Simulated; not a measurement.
# CmCl3: band edges against volume, part 3 of 4

Wanted: the band edges of CmCl3 over a range of volumes.

DFT PBE+U, scalar-relativistic, plane waves, PAW.

So far, gap on the ground-state mesh (eV): step 2 (run at the given cell) 4.25; step 3 (curvature at the band edges) 4.25; step 6 (curvature at the band edges, V/V0 1.05) 4.20.

In doubt: an open 5f shell, unless half filled, can sit in one of many states, so energies may not be the lowest and differences between runs may mislead.

### Step 7. Another volume, V/V0 1.025

The next volume of the series.

The cell differs from the one that the last finished run ended in (a 7.536 → 7.435 Å, b 7.536 → 7.435 Å, c 4.208 → 4.220 Å).

Contents of input.yaml:

```yaml
crystal:
  lattice:
    - [7.4352473133, 0.0, 0.0]
    - [-3.7176236567, 6.4391130568, 0.0]
    - [0.0, 0.0, 4.2195883454]
  atoms:
    - { symbol: Cm, position: [0.3333333333, 0.6666666667, 0.25], spin: 7.47 }
    - { symbol: Cm, position: [0.6666666667, 0.3333333333, 0.75], spin: 7.47 }
    - { symbol: Cl, position: [0.3858105733, 0.3000288863, 0.25] }
    - { symbol: Cl, position: [0.085781687, 0.3858105733, 0.75] }
    - { symbol: Cl, position: [0.6999711137, 0.085781687, 0.25] }
    - { symbol: Cl, position: [0.6141894267, 0.6999711137, 0.75] }
    - { symbol: Cl, position: [0.914218313, 0.6141894267, 0.25] }
    - { symbol: Cl, position: [0.3000288863, 0.914218313, 0.75] }
kpoints:
  mp_grid: { grid: [6, 6, 6] }
hamiltonian:
  xc: pbe
  hubbard: { sites: [{ species: Cm, l: f, u_eff: 4.0 }] }
scf:
  occupations: { method: gaussian, width: 0.02 }
output:
  forces: true
  stress: true
  eigenvalues: true
  populations: true
magnetization:
  spin_polarized: true
relax:
  adjacent_minimum: "off"
  f_tol: 0.001
  max_steps: 60
  cell: { stress_tol: 0.02, fix: [volume] }
```

On the command line:

```sh
$ dft run input.yaml --threads 4 --pin off --max-ram 9216MiB --backend cpu --events-out ev --progress --plain --runs-dir out
```

Numbers of over 12 decimals in the logs are rounded to 6 here.

What it wrote:

```text
[...]
Crystal: 8 atoms, lattice volume = 202.019 Å³
Basis set: ecut = 420 eV, 3963 PW (Γ), exchange–correlation on 100×100×60 points (8 copies of the dense FFT grid, shifted against one another)
Bands: 56, of which v1, the nominal top of the filled ones, is band 39 counted from 1 (38 counted from 0)
Symmetry: 12 space group operations
[...]
--- Löwdin populations: 8 sites ---
  site symbol       q [e]    m [muB]
     0     Cm     17.2505     7.0560
     1     Cm     17.2505     7.0560
     2     Cl      7.2163    -0.0226
     3     Cl      7.2163    -0.0226
     4     Cl      7.2163    -0.0226
     5     Cl      7.2163    -0.0226
     6     Cl      7.2163    -0.0226
     7     Cl      7.2163    -0.0226
  spilling = 0.002579 (of n_electrons = 78.000000)
[key lines of the parts left out:]
SCF converged after 6 iterations
Magnetization: 14.0000 μB (46.0000 up, 32.0000 down)
Free energy (F): -38882.344504 eV
Fermi energy:    7.389198 eV
P = ⅓ Tr σ = 0.9053 GPa (9.053 kbar)
```

Elapsed: 62 s, on 4 threads of Arm Neoverse V2, shared host; peak memory 1.1 GiB.

Relaxation path:

| step | energy less that of the first step (eV) | largest force component (eV/Å) | pressure (GPa) | volume (Å³) |
| --- | --- | --- | --- | --- |
| 1 | 0.0000 | 0.1071 | 0.46 | 202.02 |
| 2 | -0.0025 | 0.0842 | 1.22 | 202.02 |
| 3 | -0.0066 | 0.0025 | 0.89 | 202.02 |
| 4 | -0.0066 | 0.0020 | 0.89 | 202.02 |
| 5 | -0.0067 | 0.0001 | 0.91 | 202.02 |
| 6* | -0.0066 | 0.0001 | 0.91 | 202.02 |

Relaxation steps marked * repeat the geometry before them on a plane-wave basis chosen anew for their cell, so energy and pressure can jump there.

Forces are held to the 12 operations that the run works with; a distortion that breaks them can't arise in this run.

| conventional cell, symmetrised | before | after | change |
| --- | --- | --- | --- |
| a (Å) | 7.435 | 7.443 | +0.1 % |
| b (Å) | 7.435 | 7.443 | +0.1 % |
| c (Å) | 4.220 | 4.211 | -0.2 % |
| volume (Å³/atom) | 25.25 | 25.25 | +0.0 % |

The atoms that moved most (Å, as changes of fractional coordinates times the final cell):

| atom | dx | dy | dz | length |
| --- | --- | --- | --- | --- |
| Cl7 | 0.007 | -0.019 | 0.000 | 0.020 |
| Cl5 | -0.020 | 0.004 | 0.000 | 0.020 |
| Cl6 | -0.013 | -0.015 | 0.000 | 0.020 |
| Cl4 | -0.007 | 0.019 | 0.000 | 0.020 |
| Cl8 | 0.020 | -0.004 | 0.000 | 0.020 |
| Cl3 | 0.013 | 0.015 | 0.000 | 0.020 |

The relaxation ends with a largest force component of 1.1e-4 eV/Å.

### Step 8. Band mesh and path, V/V0 1.025

Contents of input.yaml:

```yaml
crystal:
  lattice:
    - [7.4427623266, 0.0, 0.0]
    - [-3.7213811633, 6.4456212491, 0.0]
    - [0.0, 0.0, 4.211071547]
  atoms:
    - { symbol: Cm, position: [0.3333333333, 0.6666666667, 0.25], spin: 7.48 }
    - { symbol: Cm, position: [0.6666666667, 0.3333333333, 0.75], spin: 7.48 }
    - { symbol: Cl, position: [0.388778385, 0.3023917021, 0.25] }
    - { symbol: Cl, position: [0.0863866829, 0.388778385, 0.75] }
    - { symbol: Cl, position: [0.6976082979, 0.0863866829, 0.25] }
    - { symbol: Cl, position: [0.611221615, 0.6976082979, 0.75] }
    - { symbol: Cl, position: [0.9136133171, 0.611221615, 0.25] }
    - { symbol: Cl, position: [0.3023917021, 0.9136133171, 0.75] }
kpoints:
  mp_grid: { grid: [6, 6, 6] }
  band_path:
    path:
      - [[0.0, 0.0, 0.0], [0.5, 0.0, 0.0], [0.33333333, 0.33333333, 0.0], [0.0, 0.0, 0.0], [0.0, 0.0, 0.5], [0.5, 0.0, 0.5], [0.33333333, 0.33333333, 0.5], [0.0, 0.0, 0.5]]
      - [[0.5, 0.0, 0.5], [0.5, 0.0, 0.0]]
      - [[0.33333333, 0.33333333, 0.5], [0.33333333, 0.33333333, 0.0]]
    npoints: 8
hamiltonian:
  xc: pbe
  hubbard: { sites: [{ species: Cm, l: f, u_eff: 4.0 }] }
scf:
  occupations: { method: gaussian, width: 0.01 }
  n_extra_bands: 14
output:
  eigenvalues: true
  populations: true
  boltztrap: { nscf_kmesh: [6, 6, 8] }
magnetization:
  spin_polarized: true
checkpoint:
  read: start.run
  write: ck
  compress: false
  write_wavefunctions: false
  write_every: 100000
```

What it wrote:

```text
[...]
Crystal: 8 atoms, lattice volume = 202.019 Å³
Basis set: ecut = 420 eV, 3963 PW (Γ)
Bands: 53, of which v1, the nominal top of the filled ones, is band 39 counted from 1 (38 counted from 0)
Symmetry: 12 space group operations
[...]
k-points: 32 of 216
[...]
Occupation matrices written to <dir>
--- Löwdin populations: 8 sites ---
  site symbol       q [e]    m [muB]
     0     Cm     17.2505     7.0560
     1     Cm     17.2505     7.0560
     2     Cl      7.2163    -0.0226
     3     Cl      7.2163    -0.0226
     4     Cl      7.2163    -0.0226
     5     Cl      7.2163    -0.0226
     6     Cl      7.2163    -0.0226
     7     Cl      7.2163    -0.0226
  spilling = 0.002579 (of n_electrons = 78.000000)
[key lines of the parts left out:]
SCF converged after 2 iterations
Magnetization: 14.0000 μB (46.0000 up, 32.0000 down)
Free energy (F): -38882.344536 eV
Fermi energy:    7.389167 eV
```

Elapsed: 25 s, on 4 threads; peak memory 1.6 GiB; 97 s of CPU time.

The electronic bands at the labelled points (eV, zero at the Fermi level of the run; # counts the bands kept):

| point | up #15 | up #16 | up #17 | up #18 | down #17 | down #18 | down #19 | down #20 |
| --- | --- | --- | --- | --- | --- | --- | --- | --- |
| Γ | -2.29 | -2.19 | -2.19 | 2.12 | -2.17 | -2.17 | 2.18 | 2.28 |
| halfway | -2.40 | -2.32 | -2.19 | 2.32 | -2.42 | -2.19 | 2.21 | 2.27 |
| M | -2.54 | -2.27 | -2.12 | 2.51 | -2.43 | -2.15 | 2.25 | 2.26 |
| halfway | -2.52 | -2.22 | -2.12 | 2.56 | -2.38 | -2.20 | 2.25 | 2.26 |
| K | -2.49 | -2.15 | -2.15 | 2.62 | -2.29 | -2.29 | 2.25 | 2.25 |
| halfway | -2.44 | -2.27 | -2.19 | 2.37 | -2.35 | -2.22 | 2.22 | 2.27 |
| Γ | -2.29 | -2.19 | -2.19 | 2.12 | -2.17 | -2.17 | 2.18 | 2.28 |
| halfway | -2.69 | -2.38 | -2.38 | 2.70 | -2.45 | -2.45 | 2.21 | 2.23 |
| A | -2.62 | -2.62 | -2.62 | 3.62 | -2.65 | -2.65 | 2.19 | 2.19 |
| halfway | -2.60 | -2.44 | -2.44 | 3.57 | -2.56 | -2.56 | 2.21 | 2.21 |
| L | -2.56 | -2.25 | -2.25 | 3.42 | -2.43 | -2.43 | 2.24 | 2.24 |
| halfway | -2.48 | -2.28 | -2.28 | 3.47 | -2.44 | -2.44 | 2.24 | 2.24 |
| H | -2.40 | -2.31 | -2.31 | 3.51 | -2.46 | -2.46 | 2.24 | 2.24 |
| halfway | -2.54 | -2.41 | -2.41 | 3.57 | -2.54 | -2.54 | 2.22 | 2.22 |
| A | -2.62 | -2.62 | -2.62 | 3.62 | -2.65 | -2.65 | 2.19 | 2.19 |
| jump to L | -2.56 | -2.25 | -2.25 | 3.42 | -2.43 | -2.43 | 2.24 | 2.24 |
| halfway | -2.39 | -2.38 | -2.24 | 2.95 | -2.46 | -2.33 | 2.25 | 2.25 |
| M | -2.54 | -2.27 | -2.12 | 2.51 | -2.43 | -2.15 | 2.25 | 2.26 |
| jump to H | -2.40 | -2.31 | -2.31 | 3.51 | -2.46 | -2.46 | 2.24 | 2.24 |
| halfway | -2.42 | -2.31 | -2.31 | 3.07 | -2.38 | -2.38 | 2.25 | 2.25 |
| K | -2.49 | -2.15 | -2.15 | 2.62 | -2.29 | -2.29 | 2.25 | 2.25 |

No band crosses the Fermi level on this path.

### Step 9. Effective masses, V/V0 1.025

input.yaml, the sections that differ from step 8:

```yaml
kpoints:
  mp_grid: { grid: [6, 6, 6] }
output:
  eigenvalues: true
  populations: true
  eigenstates:
    kpoints:
      - [0.0, 0.0, 0.0]
      - [0.009476419, -0.00473821, 0.0]
      - [0.0, 0.00820682, 0.0]
      - [0.0, 0.0, 0.005361703]
      - [0.00670084, 0.002452678, 0.0]
      - [0.00670084, -0.009153518, 0.0]
      - [0.00670084, -0.00335042, 0.003791296]
      - [0.00670084, -0.00335042, -0.003791296]
      [... 204 more points cut here ...]
# crystal, hamiltonian, scf, magnetization, checkpoint: as in step 8
```

What it wrote:

```text
[...]
Crystal: 8 atoms, lattice volume = 202.019 Å³
Basis set: ecut = 420 eV, 3963 PW (Γ)
Bands: 53, of which v1, the nominal top of the filled ones, is band 39 counted from 1 (38 counted from 0)
Symmetry: 12 space group operations
[...]
k-points: 32 of 216
[...]
Occupation matrices written to <dir>
--- Löwdin populations: 8 sites ---
  site symbol       q [e]    m [muB]
     0     Cm     17.2505     7.0560
     1     Cm     17.2505     7.0560
     2     Cl      7.2163    -0.0226
     3     Cl      7.2163    -0.0226
     4     Cl      7.2163    -0.0226
     5     Cl      7.2163    -0.0226
     6     Cl      7.2163    -0.0226
     7     Cl      7.2163    -0.0226
  spilling = 0.002579 (of n_electrons = 78.000000)
[key lines of the parts left out:]
SCF converged after 2 iterations
Magnetization: 14.0000 μB (46.0000 up, 32.0000 down)
Free energy (F): -38882.344536 eV
Fermi energy:    7.389167 eV
```

The job ended after 51 s (4 threads; peak memory 2.9 GiB; 3.3 min of CPU time).

At V/V0 = 1.025 the gap is 4.25 eV, from M to Γ, against 4.20 eV (M to Γ) at 1.05.

### Step 10. Another volume, V/V0 0.975

The next volume of the series.

The cell differs from the one that the last finished run ended in (a 7.443 → 7.312 Å, b 7.443 → 7.312 Å, c 4.211 → 4.150 Å).

Contents of input.yaml:

```yaml
crystal:
  lattice:
    - [7.3123280852, 0.0, 0.0]
    - [-3.6561640426, 6.3326618826, 0.0]
    - [0.0, 0.0, 4.14983027]
  atoms:
    - { symbol: Cm, position: [0.3333333333, 0.6666666667, 0.25], spin: 7.47 }
    - { symbol: Cm, position: [0.6666666667, 0.3333333333, 0.75], spin: 7.47 }
    - { symbol: Cl, position: [0.3858105733, 0.3000288863, 0.25] }
    - { symbol: Cl, position: [0.085781687, 0.3858105733, 0.75] }
    - { symbol: Cl, position: [0.6999711137, 0.085781687, 0.25] }
    - { symbol: Cl, position: [0.6141894267, 0.6999711137, 0.75] }
    - { symbol: Cl, position: [0.914218313, 0.6141894267, 0.25] }
    - { symbol: Cl, position: [0.3000288863, 0.914218313, 0.75] }
kpoints:
  mp_grid: { grid: [6, 6, 6] }
hamiltonian:
  xc: pbe
  hubbard: { sites: [{ species: Cm, l: f, u_eff: 4.0 }] }
scf:
  occupations: { method: gaussian, width: 0.02 }
output:
  forces: true
  stress: true
  eigenvalues: true
  populations: true
magnetization:
  spin_polarized: true
relax:
  adjacent_minimum: "off"
  f_tol: 0.001
  max_steps: 60
  cell: { stress_tol: 0.02, fix: [volume] }
```

What it wrote:

```text
[...]
Crystal: 8 atoms, lattice volume = 192.164 Å³
Basis set: ecut = 420 eV, 3757 PW (Γ), exchange–correlation on 100×100×60 points (8 copies of the dense FFT grid, shifted against one another)
Bands: 56, of which v1, the nominal top of the filled ones, is band 39 counted from 1 (38 counted from 0)
Symmetry: 12 space group operations
[...]
--- Löwdin populations: 8 sites ---
  site symbol       q [e]    m [muB]
     0     Cm     17.3045     7.0527
     1     Cm     17.3045     7.0527
     2     Cl      7.1977    -0.0214
     3     Cl      7.1977    -0.0214
     4     Cl      7.1977    -0.0214
     5     Cl      7.1977    -0.0214
     6     Cl      7.1977    -0.0214
     7     Cl      7.1977    -0.0214
  spilling = 0.002625 (of n_electrons = 78.000000)
[key lines of the parts left out:]
SCF converged after 6 iterations
Magnetization: 14.0000 μB (46.0000 up, 32.0000 down)
Free energy (F): -38882.225742 eV
Fermi energy:    8.039720 eV
P = ⅓ Tr σ = 3.0664 GPa (30.664 kbar)
```

Wall time 70 s (4 threads); peak memory 1.1 GiB.

Relaxation path:

| step | energy less that of the first step (eV) | largest force component (eV/Å) | pressure (GPa) | volume (Å³) |
| --- | --- | --- | --- | --- |
| 1 | 0.0000 | 0.1174 | 3.67 | 192.16 |
| 2 | -0.0021 | 0.1218 | 2.68 | 192.16 |
| 3 | -0.0099 | 0.0123 | 3.10 | 192.16 |
| 4 | -0.0105 | 0.0061 | 3.11 | 192.16 |
| 5 | -0.0107 | 0.0013 | 3.07 | 192.16 |
| 6 | -0.0107 | 0.0007 | 3.07 | 192.16 |
| 7* | -0.0107 | 0.0007 | 3.07 | 192.16 |

Relaxation steps marked * repeat the geometry before them on a plane-wave basis chosen anew for their cell, so energy and pressure can jump there.

The run keeps the 12 symmetry operations that it works with, so distortions that break them were not tested.

| conventional cell, symmetrised | before | after | change |
| --- | --- | --- | --- |
| a (Å) | 7.312 | 7.268 | -0.6 % |
| b (Å) | 7.312 | 7.268 | -0.6 % |
| c (Å) | 4.150 | 4.200 | +1.2 % |
| volume (Å³/atom) | 24.02 | 24.02 | +0.0 % |

The atoms that moved most (Å, as changes of fractional coordinates times the final cell):

| atom | dx | dy | dz | length |
| --- | --- | --- | --- | --- |
| Cl3 | -0.014 | -0.016 | 0.000 | 0.021 |
| Cl8 | -0.021 | 0.005 | 0.000 | 0.021 |
| Cl5 | 0.021 | -0.005 | 0.000 | 0.021 |
| Cl4 | 0.006 | -0.020 | 0.000 | 0.021 |
| Cl6 | 0.014 | 0.016 | 0.000 | 0.021 |
| Cl7 | -0.006 | 0.020 | 0.000 | 0.021 |

The relaxed structure:

```cif
data_structure
_symmetry_space_group_name_H-M 'P 1'
_symmetry_Int_Tables_number 1
_cell_length_a 7.2683
_cell_length_b 7.2683
_cell_length_c 4.2003
_cell_angle_alpha 90.000
_cell_angle_beta 90.000
_cell_angle_gamma 120.000
_cell_volume 192.16
loop_
_atom_site_label
_atom_site_type_symbol
_atom_site_fract_x
_atom_site_fract_y
_atom_site_fract_z
_atom_site_occupancy
Cm1 Cm 0.33333 0.66667 0.25000 1
Cm2 Cm 0.66667 0.33333 0.75000 1
Cl3 Cl 0.38259 0.29753 0.25000 1
Cl4 Cl 0.08505 0.38259 0.75000 1
Cl5 Cl 0.70247 0.08505 0.25000 1
Cl6 Cl 0.61741 0.70247 0.75000 1
Cl7 Cl 0.91495 0.61741 0.25000 1
Cl8 Cl 0.29753 0.91495 0.75000 1
```

The relaxation ends with a largest force component of 6.7e-4 eV/Å.

### Step 11. Bands over the whole zone, V/V0 0.975

Contents of input.yaml:

```yaml
crystal:
  lattice:
    - [7.2682502458, 0.0, 0.0]
    - [-3.6341251229, 6.2944893539, 0.0]
    - [0.0, 0.0, 4.2003156512]
  atoms:
    - { symbol: Cm, position: [0.3333333333, 0.6666666667, 0.25], spin: 7.47 }
    - { symbol: Cm, position: [0.6666666667, 0.3333333333, 0.75], spin: 7.47 }
    - { symbol: Cl, position: [0.3825890996, 0.2975344113, 0.25] }
    - { symbol: Cl, position: [0.0850546883, 0.3825890996, 0.75] }
    - { symbol: Cl, position: [0.7024655887, 0.0850546883, 0.25] }
    - { symbol: Cl, position: [0.6174109004, 0.7024655887, 0.75] }
    - { symbol: Cl, position: [0.9149453117, 0.6174109004, 0.25] }
    - { symbol: Cl, position: [0.2975344113, 0.9149453117, 0.75] }
kpoints:
  mp_grid: { grid: [6, 6, 6] }
  band_path:
    path:
      - [[0.0, 0.0, 0.0], [0.5, 0.0, 0.0], [0.33333333, 0.33333333, 0.0], [0.0, 0.0, 0.0], [0.0, 0.0, 0.5], [0.5, 0.0, 0.5], [0.33333333, 0.33333333, 0.5], [0.0, 0.0, 0.5]]
      - [[0.5, 0.0, 0.5], [0.5, 0.0, 0.0]]
      - [[0.33333333, 0.33333333, 0.5], [0.33333333, 0.33333333, 0.0]]
    npoints: 8
hamiltonian:
  xc: pbe
  hubbard: { sites: [{ species: Cm, l: f, u_eff: 4.0 }] }
scf:
  occupations: { method: gaussian, width: 0.01 }
  n_extra_bands: 14
output:
  eigenvalues: true
  populations: true
  boltztrap: { nscf_kmesh: [6, 6, 8] }
magnetization:
  spin_polarized: true
checkpoint:
  read: start.run
  write: ck
  compress: false
  write_wavefunctions: false
  write_every: 100000
```

What it wrote:

```text
[...]
Crystal: 8 atoms, lattice volume = 192.164 Å³
Basis set: ecut = 420 eV, 3675 PW (Γ)
Bands: 53, of which v1, the nominal top of the filled ones, is band 39 counted from 1 (38 counted from 0)
Symmetry: 12 space group operations
[...]
k-points: 32 of 216
[...]
Occupation matrices written to <dir>
--- Löwdin populations: 8 sites ---
  site symbol       q [e]    m [muB]
     0     Cm     17.3045     7.0527
     1     Cm     17.3045     7.0527
     2     Cl      7.1977    -0.0214
     3     Cl      7.1977    -0.0214
     4     Cl      7.1977    -0.0214
     5     Cl      7.1977    -0.0214
     6     Cl      7.1977    -0.0214
     7     Cl      7.1977    -0.0214
  spilling = 0.002625 (of n_electrons = 78.000000)
[key lines of the parts left out:]
SCF converged after 2 iterations
Magnetization: 14.0000 μB (46.0000 up, 32.0000 down)
Free energy (F): -38882.225769 eV
Fermi energy:    8.039690 eV
```

It took 24 s on 4 threads; peak memory 1.5 GiB; 92 s of CPU time.

### Step 12. Effective masses, V/V0 0.975

input.yaml, the sections that differ from step 11:

```yaml
kpoints:
  mp_grid: { grid: [6, 6, 6] }
output:
  eigenvalues: true
  populations: true
  eigenstates:
    kpoints:
      - [0.0, 0.0, 0.0]
      - [0.009254224, -0.004627112, 0.0]
      - [0.0, 0.008014393, 0.0]
      - [0.0, 0.0, 0.005348008]
      - [0.006543724, 0.002395169, 0.0]
      - [0.006543724, -0.008938894, 0.0]
      - [0.006543724, -0.003271862, 0.003781613]
      - [0.006543724, -0.003271862, -0.003781613]
      [... 204 more points cut here ...]
# crystal, hamiltonian, scf, magnetization, checkpoint: as in step 11
```

What it wrote:

```text
[...]
Crystal: 8 atoms, lattice volume = 192.164 Å³
Basis set: ecut = 420 eV, 3675 PW (Γ)
Bands: 53, of which v1, the nominal top of the filled ones, is band 39 counted from 1 (38 counted from 0)
Symmetry: 12 space group operations
[...]
k-points: 32 of 216
[...]
Occupation matrices written to <dir>
--- Löwdin populations: 8 sites ---
  site symbol       q [e]    m [muB]
     0     Cm     17.3045     7.0527
     1     Cm     17.3045     7.0527
     2     Cl      7.1977    -0.0214
     3     Cl      7.1977    -0.0214
     4     Cl      7.1977    -0.0214
     5     Cl      7.1977    -0.0214
     6     Cl      7.1977    -0.0214
     7     Cl      7.1977    -0.0214
  spilling = 0.002625 (of n_electrons = 78.000000)
[key lines of the parts left out:]
SCF converged after 2 iterations
Magnetization: 14.0000 μB (46.0000 up, 32.0000 down)
Free energy (F): -38882.225769 eV
Fermi energy:    8.039690 eV
```

Wall time 48 s (4 threads); peak memory 2.7 GiB; 3.2 min of CPU time.

Principal masses from central differences at 0.008 and 0.03 1/Å; none where several bands meet, where no mass tensor could be fitted or where the gap at the point is too small for a parabola. Band extrema:

| band | point | k1 | k2 | k3 | valleys in the zone | degeneracy | E - E_VBM (eV) | direct gap there (eV) | m1 (m_e) | m2 (m_e) | m3 (m_e) | DOS mass of one valley (m_e) | conductivity mass (m_e) | non-parabolicity (1/eV) |
| --- | --- | --- | --- | --- | --- | --- | --- | --- | --- | --- | --- | --- | --- | --- |
| conduction | Γ | 0 | 0 | 0 | 1 | 1 | 4.306 | 4.324 | 0.718 | 0.785 | 0.786 | 0.762 | 0.762 | - |
| conduction | A | 0 | 0 | -0.5 | 1 | 2 | 4.438 | 4.893 | - | - | - | - | - | - |
| valence | M | 0 | -0.5 | 0 | 3 | 1 | 0 | 4.489 | - | - | - | - | - | - |
| valence | (0,-0.5,0.35) | 0 | -0.5 | 0.3484 | 6 | 1 | -0.0112 | 4.496 | 1.93 | 1.97 | 4.16 | 2.51 | 2.37 | - |

At V/V0 = 0.975 the gap is 4.31 eV, from M to Γ, against 4.25 eV (M to Γ) at 1.025.

[end of part 3 of 4]

[Launcher and loader lines and one remark on files are left out of these logs.]

[Logs are printed without paths, hosts, clocks, repeated set-up lines and the standing remarks that a program may print on its own settings, such as how far it seeks lower states.]

[Hosts, paths, dates, database ids (printed as entryN), source tags and the programs' standing remarks are cut or masked in the printed files.]
